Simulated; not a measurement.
# Cost against accuracy in the optics of MnF2 (model structure)

Aim: to see which settings the spectrum of MnF2 (model structure) depends on, and what each costs. The structure is a model built here, which may or may not match a known phase.

Main program and level: unnamed code; DFT, PBE, plane-wave PAW, default files, scalar-relativistic, independent-particle optical response without local fields.

### 1. Set-up

The cell holds 3 atoms: 1 Mn and 2 F. Cell: a = 2.816 Å, b = 2.816 Å, c = 28.248 Å, α = 90.0°, β = 90.0°, γ = 60.0°. All Cl replaced by F in a single layer of MnCl2. Vacuum lies along c. The height across the vacuum is the one that the program set for its solve, not the one typed.

### 2. Relaxation

Spectra hang on bond lengths, so the cell is first brought to its minimum.

This step: DFT, PBE, plane-wave PAW, default files, scalar-relativistic, relaxation.

input.yaml

```yaml
crystal:
  lattice:
    - [2.81554519, 0.0, 0.0]
    - [1.40777259, 2.43833366, 0.0]
    - [0.0, 0.0, 18.91166667]
  atoms:
    - { symbol: Mn, position: [0.66666667, 0.66666667, 0.5], spin: 4.0 }
    - { symbol: F, position: [0.0, 0.0, 0.55880158] }
    - { symbol: F, position: [0.33333333, 0.33333333, 0.44119842] }
  periodic: [true, true, false]
magnetization:
  spin_polarized: true
kpoints:
  mp_grid: { grid: [11, 11, 1] }
scf:
  occupations: { method: fermi_dirac, width: 0.05 }
hamiltonian:
  xc: pbe
  pseudopotentials: { kind: paw }
output:
  forces: true
  stress: true
relax:
  f_tol: 0.02
  max_steps: 50
  cell: {}
```

Started as:

```sh
> dft run input.yaml --threads 4 --pin off --max-ram 8192MiB --backend cpu --events-out ev --progress --plain --runs-dir out
```

Numbers of over 12 decimals in the logs are rounded to 6 here.

The log of the run:

```text
[...]
cell:  # Å, volume = 273.2262 Å³
    - [3.341957, 3.426476426686453e-9, 0]
    - [1.670979, 2.894220, 0]
    - [0, 0, 28.248144]
  atoms:
    - { symbol: Mn, position: [0.666667, 0.666667, 0.334742] }
    - { symbol: F, position: [-1.9807849715680947e-18, 0, 0.368774] }
    - { symbol: F, position: [0.333333, 0.333333, 0.300710] }
[key lines of the parts left out:]
SCF converged after 8 iterations
Magnetization: 5.0000 μB (17.0000 up, 12.0000 down)
Free energy (F): -5516.762987 eV
Fermi energy:    -4.569290 eV
P = ½ c Tr σ = 0.0014 N/m
```

Elapsed: 14 s, on 4 threads of AMD EPYC 9R45, shared host; peak memory 0.73 GiB; 49 s of CPU time.

With the open boundary the program solves in a cell lengthened to 28.2 Å along the normal; volumes below are of that cell.

Step by step:

```
step  energy less that of the first step (eV)  largest force component (eV/Å)  volume (Å³)
   1                                   0.0000                          2.2878       193.93
   2                                  -0.7919                          0.9153       213.36
   3                                  -1.1208                          0.2066       233.65
   4                                  -1.1531                          0.0406       245.15
   5                                  -1.1547                          0.0127       243.82
   6                                  -1.1547                          0.0002       243.85
  7*                                  -1.3585                          0.0062       243.85
   8                                  -1.4389                          0.0047       257.50
   9                                  -1.4496                          0.0133       270.82
 10*                                  -1.4866                          0.0134       270.82
  11                                  -1.4862                          0.0036       272.90
  12                                  -1.4860                          0.0035       273.23
 13*                                  -1.4876                          0.0034       273.23
```

Relaxation steps marked * repeat the geometry before them on a plane-wave basis chosen anew for their cell, so energy and pressure can jump there.

Forces are held to the 12 operations that the run works with; a distortion that breaks them can't arise in this run.

```
cell as run  before  after   change
      a (Å)   2.816  3.342  +18.7 %
      b (Å)   2.816  3.342  +18.7 %
```

The atoms that moved most (Å, along periodic axes as changes of fractional coordinates times the final cell, across vacuum about the mean position):

```
atom     dx     dy      dz  length
  F3  0.000  0.000   0.151   0.151
  F2  0.000  0.000  -0.151   0.151
```

The relaxed structure:

```
Mn F
1.0
     3.34196    0.00000    0.00000
     1.67098    2.89422    0.00000
     0.00000    0.00000   28.24814
Mn F
1 2
Direct
  0.66667 0.66667 0.33474
  0.00000 0.00000 0.36877
  0.33333 0.33333 0.30071
```

The relaxation ends with a largest force component of 0.0034 eV/Å.

### 3. Spectrum

With the density converged, the vertical transitions are summed over the zone.

This step: DFT, PBE, plane-wave PAW, default files, scalar-relativistic, independent-particle optical response without local fields.

input.yaml

```yaml
crystal:
  lattice:
    - [3.3419570908, 3.4e-09, 0.0]
    - [1.6709785424, 2.8942197407, 0.0]
    - [0.0, 0.0, 16.92]
  atoms:
    - { symbol: Mn, position: [0.6666666667, 0.6666666667, 0.5], spin: 4.0 }
    - { symbol: F, position: [0.0, 0.0, 0.5568165905] }
    - { symbol: F, position: [0.3333333333, 0.3333333333, 0.4431834095] }
magnetization:
  spin_polarized: true
kpoints:
  mp_grid: { grid: [9, 9, 1] }
scf:
  occupations: { method: gaussian, width: 0.02 }
hamiltonian:
  xc: pbe
  pseudopotentials: { kind: paw }
output:
  optics:
    e_range: [0, 12]
    de: 0.05
    sigma: 0.15
    nscf_kmesh: { grid: [18, 18, 1] }
    bands: { spectra_wanted_up_to: 12 }
```

The log of the run:

```text
[...]
Crystal: 3 atoms, lattice volume = 163.656 Å³
Basis set: ecut = 420 eV, 3237 PW (Γ)
Bands: 21, of which v1, the nominal top of the filled ones, is band 15 counted from 1 (14 counted from 0)
[...]
k-points: 12 of 81
[...]
SCF 1 converged in 12 iterations: F = -5516.763096 eV  dr2 = 1.95e-13
[...]
SCF converged after 12 iterations
Magnetization: 5.0000 μB (17.0000 up, 12.0000 down)
[...]
Free energy (F): -5516.763096 eV
[...]
Fermi energy:    -1.609492 eV
[...]
(head of the table of spectra)
# eps_inf(xx yy zz) = 1.434818 1.434818 1.346030
# eps_inf_bands = all
# eps_inf_summed_bands(xx yy zz) = 1.365459 1.365459 1.276290
# eps_inf_completed(xx yy zz) = 1.434818 1.434818 1.346030
# k_sum = mesh_cells
# eps2_relative_error = 0.0070
# eps_inf_relative_error = 0.0065
# f_sum_n_eff(xx yy zz) = 7.875878 7.875878 7.627580 of n_electrons = 29.000000
# f_sum_n_eff_momentum_only(xx yy zz) = 5.317720 5.317720 5.044269
# n_bands = 39
# n_bands_set_by = photon_energy
# valid_up_to_ev = 16.594984
# evaluated_top_ev = 104.000000
# all_electron_strengths = true
# band_completion = completed
# lanczos_steps = 9
# wanted_up_to_ev = 12.000000
# change_inside_cells = 0.0010 (estimated)
```

The job ended after 11 s (4 threads; peak memory 1.1 GiB; 42 s of CPU time).

Read-outs, printed or worked out from the files:

| Item | Value |
| --- | --- |
| magnetization | 5.000 μB |
| absolute magnetization | 5.001 μB |
| site moments | 4.226, 0.1029, 0.1029 μB |
| static polarisability along x | 0.5855 Å |
| onset (0.5 % absorbance, or the direct gap if higher) | 4.681 eV |
| strongest absorbance peak | 8.272 eV |
| peak absorbance | 7.964 % |
| least direct gap on the mesh | 2.322 eV |
| bands summed | 39 |
| spectra valid up to | 16.59 eV |
| program's estimate of the k-sum error in Im epsilon | 0.7 % |
| electrons in the f-sum | 7.876 |

The absorbance of the free sheet, E ∥ x or y has structure finer than the step of the table below, so its rows give means over 0.5 eV, whole bins alone (the curve runs from 0 to 12 eV). Peaks (eV: height): 8.25: 7.93, 9.05: 6.80.

The absorbance of the free sheet, E ∥ x or y by photon energy; means over each step:

```
photon energy (eV)  absorbance of the free sheet, E ∥ x or y (%)
               2.0                                        2.5e-4
               2.5                                        0.0228
               3.0                                        0.0645
               3.5                                        0.0949
               4.0                                         0.137
               4.5                                         0.315
               5.0                                         0.502
               5.5                                         0.418
               6.0                                         0.373
               6.5                                          1.26
               7.0                                          4.05
               7.5                                          4.80
               8.0                                          5.98
               8.5                                          5.72
               9.0                                          5.20
               9.5                                          2.33
              10.0                                          2.24
              10.5                                          2.44
              11.0                                          2.68
              11.5                                          2.82
```

### 4. Functional r2SCAN

The geometry of step 3 again, with the functional and the cutoff changed.

One rung up from the GGA: a meta-GGA.

This step: DFT, r2SCAN, plane-wave PAW, default files, scalar-relativistic, independent-particle optical response without local fields.

input.yaml: that of step 3 with these lines changed.

```diff
@@ -16,3 +16,3 @@
 hamiltonian:
-  xc: pbe
+  xc: r2scan
   pseudopotentials: { kind: paw }
```

Total energies of two functionals don't compare. The cutoff isn't typed and follows the default for these files.

The log of the run:

```text
[...]
Crystal: 3 atoms, lattice volume = 163.656 Å³
Basis set: ecut = 500 eV, 4105 PW (Γ), exchange–correlation on 100×100×500 points (64 copies of the dense FFT grid, shifted against one another)
Bands: 21, of which v1, the nominal top of the filled ones, is band 15 counted from 1 (14 counted from 0)
[...]
k-points: 12 of 81
[...]
SCF 1 converged in 16 iterations: F = -5526.007156 eV  dr2 = 1.13e-13
[...]
SCF converged after 16 iterations
Magnetization: 5.0000 μB (17.0000 up, 12.0000 down)
[...]
Free energy (F): -5526.007156 eV
[...]
Fermi energy:    -1.789536 eV
[...]
(head of the table of spectra)
# eps_inf(xx yy zz) = 1.360072 1.360072 1.295903
# eps_inf_bands = all
# eps_inf_summed_bands(xx yy zz) = 1.288334 1.288334 1.221655
# eps_inf_completed(xx yy zz) = 1.360072 1.360072 1.295903
# k_sum = mesh_cells
# eps2_relative_error = 0.0075
# eps_inf_relative_error = 0.0066
# f_sum_n_eff(xx yy zz) = 7.698769 7.698769 7.274125 of n_electrons = 29.000000
# f_sum_n_eff_momentum_only(xx yy zz) = 4.717111 4.717111 4.301390
# n_bands = 37
# n_bands_set_by = photon_energy
# valid_up_to_ev = 16.651273
# evaluated_top_ev = 108.300000
# all_electron_strengths = true
# band_completion = completed
# lanczos_steps = 10
# wanted_up_to_ev = 12.000000
# change_inside_cells = 0.0010 (estimated)
```

Wall time 24 s (4 threads); peak memory 1.5 GiB.

This step gave:

```
absolute magnetization                                : 5.002 μB
site moments                                          : 4.291, 0.08920, 0.08920 μB
static polarisability along x                         : 0.4848 Å
onset (0.5 % absorbance, or the direct gap if higher) : 5.648 eV
strongest absorbance peak                             : 9.653 eV
peak absorbance                                       : 7.860 %
least direct gap on the mesh                          : 3.110 eV
bands summed                                          : 37
spectra valid up to                                   : 16.65 eV
program's estimate of the k-sum error in Im epsilon   : 0.75 %
electrons in the f-sum                                : 7.699
```

The absorbance of the free sheet has structure finer than the step of the table below, so its rows give means over 0.25 eV, whole bins alone (the curve runs from 0 to 12 eV). Peaks (eV: height): base run 8.250: 7.93, 9.050: 6.80; functional r2SCAN 8.250: 4.57, 9.650: 7.86, 10.450: 6.51.

The runs together. Table of absorbance of the free sheet by photon energy; means over each step:

```
photon energy (eV)  base run (%)  functional r2SCAN (%)
              2.00        3.9e-5                      0
              2.25       0.00335                      0
              2.50        0.0225                      0
              2.75        0.0461                 1.2e-5
              3.00        0.0649                0.00173
              3.25        0.0804                 0.0157
              3.50        0.0942                 0.0368
              3.75         0.113                 0.0547
              4.00         0.137                 0.0700
              4.25         0.166                 0.0836
              4.50         0.294                 0.0996
              4.75         0.516                  0.119
              5.00         0.503                  0.141
              5.25         0.455                  0.179
              5.50         0.417                  0.352
              5.75         0.388                  0.505
              6.00         0.369                  0.472
              6.25         0.432                  0.432
              6.50          1.16                  0.399
              6.75          2.88                  0.374
              7.00          4.35                  0.361
              7.25          4.28                  0.473
              7.50          4.92                   1.10
              7.75          4.88                   1.76
              8.00          5.74                   2.99
              8.25          7.58                   4.36
              8.50          5.70                   3.70
              8.75          3.78                   5.01
              9.00          6.03                   4.87
              9.25          3.97                   4.95
              9.50          2.15                   6.57
              9.75          2.09                   7.08
             10.00          2.23                   4.41
             10.25          2.43                   4.27
             10.50          2.45                   5.61
             10.75          2.39                   2.92
             11.00          2.69                   2.38
             11.25          2.91                   2.50
             11.50          2.81                   2.33
             11.75          2.72                   2.41
```

The static polarisability goes from 0.585 to 0.485 Å, the least direct gap goes from 2.32 to 3.11 eV, the onset goes from 4.68 to 5.65 eV and the strongest peak goes from 8.27 to 9.65 eV, at 2.2 times the base run's time.

### 5. Cutoff, 600 eV

The geometry of step 3 again, with the cutoff changed.

A check of the basis size.

This step: DFT, PBE, plane-wave PAW, default files, scalar-relativistic, independent-particle optical response without local fields.

input.yaml: that of step 4 with these lines changed.

```diff
@@ -16,4 +16,6 @@
 hamiltonian:
-  xc: r2scan
+  xc: pbe
   pseudopotentials: { kind: paw }
+basis:
+  ecutwfc: 600
 output:
```

A higher cutoff as a rule lowers the total energy; the question is whether the property still moves.

The log of the run:

```text
[...]
Crystal: 3 atoms, lattice volume = 163.656 Å³
Basis set: ecut = 600 eV, 5527 PW (Γ)
Bands: 21, of which v1, the nominal top of the filled ones, is band 15 counted from 1 (14 counted from 0)
[...]
k-points: 12 of 81
[...]
SCF 1 converged in 12 iterations: F = -5516.778267 eV  dr2 = 1.08e-13
[...]
SCF converged after 12 iterations
Magnetization: 5.0000 μB (17.0000 up, 12.0000 down)
[...]
Free energy (F): -5516.778267 eV
[...]
Fermi energy:    -1.609688 eV
[...]
(head of the table of spectra)
# eps_inf(xx yy zz) = 1.434852 1.434852 1.346074
# eps_inf_bands = all
# eps_inf_summed_bands(xx yy zz) = 1.365513 1.365513 1.276365
# eps_inf_completed(xx yy zz) = 1.434852 1.434852 1.346074
# k_sum = mesh_cells
# eps2_relative_error = 0.0070
# eps_inf_relative_error = 0.0061
# f_sum_n_eff(xx yy zz) = 7.877927 7.877927 7.630410 of n_electrons = 29.000000
# f_sum_n_eff_momentum_only(xx yy zz) = 5.321236 5.321236 5.048225
# n_bands = 39
# n_bands_set_by = photon_energy
# valid_up_to_ev = 16.605130
# evaluated_top_ev = 104.000000
# all_electron_strengths = true
# band_completion = completed
# lanczos_steps = 11
# wanted_up_to_ev = 12.000000
# change_inside_cells = 0.0011 (estimated)
```

It took 18 s on 4 threads; peak memory 1.5 GiB.

Read-outs, printed or worked out from the files:

```
absolute magnetization                                : 5.001 μB
site moments                                          : 4.226, 0.1029, 0.1029 μB
static polarisability along x                         : 0.5855 Å
onset (0.5 % absorbance, or the direct gap if higher) : 4.680 eV
strongest absorbance peak                             : 8.273 eV
peak absorbance                                       : 7.962 %
least direct gap on the mesh                          : 2.322 eV
bands summed                                          : 39
spectra valid up to                                   : 16.61 eV
program's estimate of the k-sum error in Im epsilon   : 0.7 %
electrons in the f-sum                                : 7.878
```

The absorbance of the free sheet has structure finer than the step of the table below, so its rows give means over 0.5 eV, whole bins alone (the curve runs from 0 to 12 eV). Peaks (eV: height): base run 8.25: 7.93, 9.05: 6.80; cutoff, 600 eV 8.25: 7.93, 9.05: 6.81.

The runs together. Absorbance of the free sheet against photon energy; means over each step:

```
photon energy (eV)  base run (%)  cutoff, 600 eV (%)
               2.0        2.5e-4              2.5e-4
               2.5        0.0228              0.0229
               3.0        0.0645              0.0645
               3.5        0.0949              0.0949
               4.0         0.137               0.137
               4.5         0.315               0.316
               5.0         0.502               0.502
               5.5         0.418               0.418
               6.0         0.373               0.373
               6.5          1.26                1.25
               7.0          4.05                4.05
               7.5          4.80                4.80
               8.0          5.98                5.98
               8.5          5.72                5.73
               9.0          5.20                5.20
               9.5          2.33                2.33
              10.0          2.24                2.24
              10.5          2.44                2.44
              11.0          2.68                2.68
              11.5          2.82                2.82
```

The static polarisability hardly moves (0.5855 to 0.5855 Å), the least direct gap stays at 2.32 eV, the onset stays at 4.68 eV and the strongest peak stays at 8.27 eV, at 1.6 times the base run's time.

### 6. One more variant

In this try the input is made faulty on purpose, to show what that does.

input.yaml: that of step 5 with these lines changed.

```diff
@@ -15,2 +15,3 @@
   occupations: { method: gaussian, width: 0.02 }
+  max_iter: 60
 hamiltonian:
@@ -18,4 +19,2 @@
   pseudopotentials: { kind: paw }
-basis:
-  ecutwfc: 600
 output:
@@ -27 +26,2 @@
     bands: { spectra_wanted_up_to: 12 }
+    nbands: 2000
```

The log of the run:

```text
Error: YAML parse error: error: line 27 column 5: unknown field `nbands`, expected one of e_range, de, sigma, scheme, scissors, drude_damping, nscf_kmesh, kdotp_interpolation, bands, direct_gap_floor, off_mesh_gap_check, smearing_carriers
  --> <input>:27:5
   |
25 |     nscf_kmesh: { grid: [18, 18, 1] }
26 |     bands: { spectra_wanted_up_to: 12 }
27 |     nbands: 2000
   |     ^ unknown field `nbands`, expected one of e_range, de, sigma, scheme, scissors, drude_damping, nscf_kmesh, kdotp_interpolation, bands, direct_gap_floor, off_mesh_gap_check, smearing_carriers
```

Run time: 0.02 s. Hardware: 4 threads; peak memory 0.032 GiB.

The run ended with an error.

The program's message: “Error: YAML parse error: error: line 27 column 5: unknown field `nbands`, expected one of e_range, de, sigma, scheme, scissors, drude_damping, nscf_kmesh, kdotp_interpolation, bands, direct_gap_floor, …”

The change that led to it: output.optics.nbands = 2000.

The base run's input doesn't have this fault.

(Part 1 of 2 ends here.)

[Logs are printed without paths, hosts, clocks, repeated set-up lines and the standing remarks that a program may print on its own settings, such as how far it seeks lower states.]

[Hosts, paths, dates, database ids (printed as entryN), source tags and the programs' standing remarks are cut or masked in the printed files.]
